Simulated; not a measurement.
## CuBiP2Se6 (layers cut from the bulk crystal): the gap up the ladder of methods

What gap does each level of theory give for CuBiP2Se6 (layers cut from the bulk crystal), and in what time?

Method: density functionals, hybrids and G0W0, plane waves, PAW.

This is a report of a sequence of runs, with most program output left out.

In doubt: one-shot GW on d or f shells is unsure (step 5), so the values of those runs are not to be relied on.

### 1. The structure

The cell holds 10 atoms: 6 Se, 2 P, 1 Bi and 1 Cu. Its edges and angles: a = 6.412 Å, b = 6.412 Å, c = 30.100 Å, α = 90.0°, β = 90.0°, γ = 120.0°. It derives from CuBiP2Se6. Vacuum lies along c.

The structure was relaxed with PBEsol-D3(BJ). At the settings of the band run the largest force is still 0.05 eV/Å. The runs that relaxed it are not among those shown. Spin-orbit coupling is left out unless a step names it. The default PAW set here is soft_2. Its files were made with PBE. The Coulomb interaction is cut off across the vacuum.

### 2. PBEsol on the 3×3×1 mesh

Levels along a band path and on the mesh show where this functional puts the band edges.

This step: DFT, PBEsol, plane waves, PAW.

input.yaml reads:

```yaml
crystal:
  lattice:
    - [6.4120419075, 0.0, 0.0]
    - [-3.2060209537, 5.552991182, 0.0]
    - [0.0, 0.0, 30.1]
  atoms:
    - { symbol: Se, position: [0.0277560998, 0.7113559437, 0.442750352] }
    - { symbol: Se, position: [0.6835998438, 0.9722439002, 0.442750352] }
    - { symbol: Se, position: [0.2886440563, 0.3164001562, 0.442750352] }
    - { symbol: P, position: [0.3333333333, 0.6666666667, 0.4623559856] }
    - { symbol: Bi, position: [0.6666666667, 0.3333333333, 0.5] }
    - { symbol: Cu, position: [0.0, 0.0, 0.5] }
    - { symbol: P, position: [0.3333333333, 0.6666666667, 0.5376440144] }
    - { symbol: Se, position: [0.2886440563, 0.9722439002, 0.557249648] }
    - { symbol: Se, position: [0.0277560998, 0.3164001562, 0.557249648] }
    - { symbol: Se, position: [0.6835998438, 0.7113559437, 0.557249648] }
  periodic: [true, true, false]
kpoints:
  mp_grid: { grid: [3, 3, 1] }
  band_path:
    path:
      - [0, 0, 0]
      - [0.5, 0, 0]
      - [0.3333333333333, 0.3333333333333, 0]
      - [0, 0, 0]
    npoints: 10
hamiltonian:
  xc: pbesol
scf:
  occupations: { method: fermi_dirac, width: 0.02 }
  n_extra_bands: 7
output:
  eigenvalues: true
  forces: true
  stress: true
  write_density: true
  write_potential: true
  elf: true
  volumetric_format: npy
```

Launch:

```bash
dft run input.yaml --threads 4 --pin off --max-ram 17510MiB --backend cpu --events-out ev --progress --plain --runs-dir out
```

The job ended after 54 s (4 threads of Arm Neoverse V1, shared host; peak memory 2.9 GiB; 3.5 min of CPU time).

Numbers from this step:

- filled bands: 70
- gap: 0.8299 eV
- valence top at: k = (0.133, 0.133, 0.000)
- conduction bottom at: Γ
- least direct gap: 0.8973 eV
- cell height: 30.1 Å
- thickness between outer atoms: 3.446 Å
- ionisation potential (top face): 5.028 eV
- electron affinity (top face): 4.198 eV

Over mesh and path the gap is 0.830 eV, from k = (0.133, 0.133, 0.000) to k = Γ. The least direct gap found is 0.897 eV, at k = Γ. On the 3×3×1 mesh alone the same run gives 0.894 eV, so that mesh misses an edge of PBEsol: 0.894 − 0.830 = +0.064 eV.

### 3. PBEsol+SOC on the 3×3×1 mesh

This run has two-component orbitals with spin-orbit coupling.

This step: DFT, PBEsol with spin-orbit coupling, plane waves, PAW.

input.yaml, as its differences from that of step 2:

```diff
@@ -21,7 +21,7 @@
     path:
-      - [0, 0, 0]
-      - [0.5, 0, 0]
-      - [0.3333333333333, 0.3333333333333, 0]
-      - [0, 0, 0]
-    npoints: 10
+      - [0.0, 0.0, 0.0]
+      - [0.5, 0.0, 0.0]
+      - [0.3333333333, 0.3333333333, 0.0]
+      - [0.1333333333, 0.1333333333, 0.0]
+    npoints: 1
 hamiltonian:
@@ -30,3 +30,6 @@
   occupations: { method: fermi_dirac, width: 0.02 }
-  n_extra_bands: 7
+  n_extra_bands: 14
+magnetization:
+  noncollinear: true
+  spin_orbit: true
 output:
```

Elapsed: 3.3 min, on 4 threads; peak memory 7.4 GiB; 13 min of CPU time.

Numbers from this step:

- gap: 0.6658 eV
- valence top at: k = (0.133, 0.133, 0.000)
- conduction bottom at: Γ
- least direct gap: 0.6860 eV
- cell height: 30.1 Å
- thickness between outer atoms: 3.446 Å
- ionisation potential (top face): 5.038 eV
- electron affinity (top face): 4.372 eV

Over mesh and listed points the gap is 0.666 eV, from k = (0.133, 0.133, 0.000) to k = Γ. The least direct gap found is 0.686 eV, at k = Γ. PBEsol+SOC against PBEsol: 0.666 − 0.830 = −0.164 eV, with the same mesh, set of files (read in its fully relativistic form for the spin-orbit run) and cutoff, and both edges at the same k points. The spin-orbit run sees mesh and listed points alone, so its gap is an upper bound: the coupling can move an edge off these points, the more so as this crystal has no centre of inversion, and the change over the zone, its sign included where it is small, is not known. The program's warnings for this run: xc potential rough in thin density.

### 4. HSE06 on the 3×3×1 mesh

HSE06 mixes in a quarter of exact exchange at short range.

This step: DFT, HSE06, plane waves, PAW.

input.yaml, as its differences from that of step 3:

```diff
@@ -27,16 +27,7 @@
 hamiltonian:
-  xc: pbesol
+  xc: hse06
 scf:
-  occupations: { method: fermi_dirac, width: 0.02 }
-  n_extra_bands: 14
-magnetization:
-  noncollinear: true
-  spin_orbit: true
+  occupations: { method: fixed }
+  n_extra_bands: 7
 output:
   eigenvalues: true
-  forces: true
-  stress: true
-  write_density: true
-  write_potential: true
-  elf: true
-  volumetric_format: npy
```

The job ended after 8.3 min (4 threads; peak memory 13 GiB; 32 min of CPU time).

Numbers from this step:

```
gap                             : 1.868 eV
valence top at                  : k = (0.133, 0.133, 0.000)
conduction bottom at            : Γ
least direct gap                : 1.975 eV
ionisation potential (top face) : 5.700 eV
electron affinity (top face)    : 3.832 eV
exact-exchange fraction         : 0.25
```

Over mesh and listed points the gap is 1.868 eV, from k = (0.133, 0.133, 0.000) to k = Γ. The least direct gap found is 1.975 eV, at k = Γ. On the 3×3×1 mesh alone the same run gives 1.951 eV, so that mesh misses an edge of HSE06: 1.951 − 1.868 = +0.083 eV. HSE06 against PBEsol: 1.868 − 0.830 = +1.038 eV, with the same mesh, files and cutoff, and both edges at the same k points.

### 5. G0W0@PBEsol, 3×3×1 mesh, 860 empty bands, screening to 50 eV

G0W0 replaces the xc potential by a self-energy built once from the orbitals of the start. Levels are corrected in the window of bands that the input names, at points of the mesh.

This step: G0W0 on PBEsol, plane waves, PAW.

input.yaml, as its differences from that of step 4:

```diff
@@ -19,15 +19,12 @@
   mp_grid: { grid: [3, 3, 1] }
-  band_path:
-    path:
-      - [0.0, 0.0, 0.0]
-      - [0.5, 0.0, 0.0]
-      - [0.3333333333, 0.3333333333, 0.0]
-      - [0.1333333333, 0.1333333333, 0.0]
-    npoints: 1
 hamiltonian:
-  xc: hse06
+  xc: pbesol
 scf:
   occupations: { method: fixed }
-  n_extra_bands: 7
-output:
-  eigenvalues: true
+  convergence: { dr2_threshold: 1.0e-10 }
+gw:
+  n_empty_bands: 860
+  ecut_chi: 50.0
+  qp_bands: [v3, c3]
+  qp_kpoints: band_edges
+  screening: { model: contour_deformation }
```

Wall time 18 min (4 threads); peak memory 12 GiB.

This step gave:

```yaml
bands_summed: 930
plane_waves_in_the_screening_matrix: 875
g0w0_gap_over_the_corrected_points: 1.929 eV
k_of_the_valence_top: 0, 0.3333, 0
k_of_the_conduction_bottom: 0, 0, 0
starting_gap_on_the_mesh: 0.8938 eV
z_at_the_valence_top: 0.6372
z_at_the_conduction_bottom: 0.7012
least_direct_g0w0_gap_over_the_corrected_points: 1.935 eV
```

Over all 3 irreducible mesh points the G0W0 gap is 1.929 eV, from k = (0.000, 0.333, 0.000) to k = Γ. The PBEsol gap of this run on the mesh is 0.894 eV. The two states that bound the G0W0 gap lie that far apart at the start, so the correction of the gap is 1.929 − 0.894 = +1.035 eV. The program marks 1 of the 18 corrected levels as in doubt (Σc rises), among them the conduction bottom.

### 6. The ladder

Each gap is the least one over the points named; times are wall times on shared hosts, not benchmarks. A G0W0 time includes the run's own self-consistent start. Runs with listed points see these and the mesh alone, so an edge that moves elsewhere is missed. Rows marked * are further runs, not shown as steps, whose inputs differ from the G0W0 step on the same start in the columns given; solver thresholds can differ too. Rows marked ? have an edge level that the program doubts.

| level | mesh | files, cutoff | bands summed, screening | points | gap (eV) | valence top | conduction bottom | least direct gap (eV) | time |
| --- | --- | --- | --- | --- | --- | --- | --- | --- | --- |
| PBEsol | 3×3×1 | soft_2 PAW, 420 eV | - | mesh and path | 0.830 | (0.133, 0.133, 0.000) | Γ | 0.897 | 54 s |
| PBEsol+SOC | 3×3×1 | soft_2 PAW, 420 eV | - | mesh and listed points | 0.666 | (0.133, 0.133, 0.000) | Γ | 0.686 | 3.3 min |
| HSE06 | 3×3×1 | soft_2 PAW, 420 eV | - | mesh and listed points | 1.868 | (0.133, 0.133, 0.000) | Γ | 1.975 | 8.3 min |
| G0W0@PBEsol*? | 3×3×1 | soft_2 PAW, 420 eV | 430, 28 eV | all 3 irreducible mesh points | 2.318 | (0.000, 0.333, 0.000) | (0.333, 0.333, 0.000) | 2.459 | 3.7 min |
| G0W0@PBEsol? | 3×3×1 | soft_2 PAW, 420 eV | 930, 50 eV | all 3 irreducible mesh points | 1.929 | (0.000, 0.333, 0.000) | Γ | 1.935 | 18 min |

### 7. What came out

```json
{
  "PBEsol, over mesh and path": "0.830 eV",
  "PBEsol+SOC, over mesh and listed points": "0.666 eV",
  "HSE06, over mesh and listed points": "1.868 eV",
  "G0W0@PBEsol (930 bands, 3×3×1), over all 3 irreducible mesh points": "1.929 eV",
  "known limits": "finite bands, screening cutoff and k mesh; no spin-orbit coupling in G0W0; d shells not analysed; screening cutoff under 40 eV in some runs"
}
```

The rows run from 0.666 eV (PBEsol+SOC) to 2.318 eV (G0W0@PBEsol (430 bands, 3×3×1)). They differ in bands and screening cutoff of G0W0 and the points over which the gap was sought as well as in level, so only pairs that share these are like for like. PBEsol+SOC against PBEsol: 0.666 − 0.830 = −0.164 eV, with the same mesh, set of files (read in its fully relativistic form for the spin-orbit run) and cutoff, and both edges at the same k points. The spin-orbit run sees mesh and listed points alone, so its gap is an upper bound: the coupling can move an edge off these points, the more so as this crystal has no centre of inversion, and the change over the zone, its sign included where it is small, is not known. HSE06 against PBEsol: 1.868 − 0.830 = +1.038 eV, with the same mesh, files and cutoff, and both edges at the same k points. G0W0@PBEsol (930 bands, 3×3×1) moves the gap of its own start on the mesh by 1.929 − 0.894 = +1.035 eV, between the same two levels. Over mesh and path, PBEsol puts the valence top at k = (0.133, 0.133, 0.000), where no G0W0 correction was computed. The G0W0 gap over the whole zone is therefore not known from this run; at its settings it can only be equal to or under the 1.929 eV found, and no correction is carried over from another point. For the start itself the gap is 0.830 eV over mesh and path and 0.894 eV on the mesh of the G0W0 run. What spin-orbit coupling does to the G0W0 levels was not computed, so no sum with the G0W0 gap is formed. For G0W0@PBEsol: from 430 bands and 28 eV to 930 bands and 50 eV the gap moves by 1.929 − 2.318 = −0.389 eV; bands and screening cutoff rise together, so their parts are not told apart. The states that bound the gap change along the series, so no limit is drawn and it is not known. For G0W0@PBEsol (930 bands, 3×3×1): the program marks 1 of the 18 corrected levels as in doubt (Σc rises), among them the conduction bottom. The G0W0 runs are scalar-relativistic. One-shot GW is known to converge slowly in bands for compounds with shallow d shells. The cell holds Cu; the filling of the d shell and its place against the gap were not analysed here. No pair of G0W0 runs that differ in the mesh alone is shown (3×3×1 is a supercell whose nearest images lie 19 Å apart), so the error from the mesh is not known here. G0W0 is shown with one set of atomic data (soft_2 PAW), so the error from the files is not known here. A screening cutoff under 40 eV is crude: G0W0@PBEsol with 430 bands at 28 eV.

[Paths, hosts, dates, memory and timing lines, banners, echoed tables and standing remarks are left out of the program output.]

[Logs are printed without paths, hosts, clocks, repeated set-up lines and the standing remarks that a program may print on its own settings, such as how far it seeks lower states.]

[Runs of the session that timed out or met a known fault of the program may be left out.]

[Cells called generated may have been cut or substituted from an entry of the Crystallography Open Database or the Materials Project.]

[Hosts, paths, dates, database ids (printed as entryN), source tags and the programs' standing remarks are cut or masked in the printed files.]
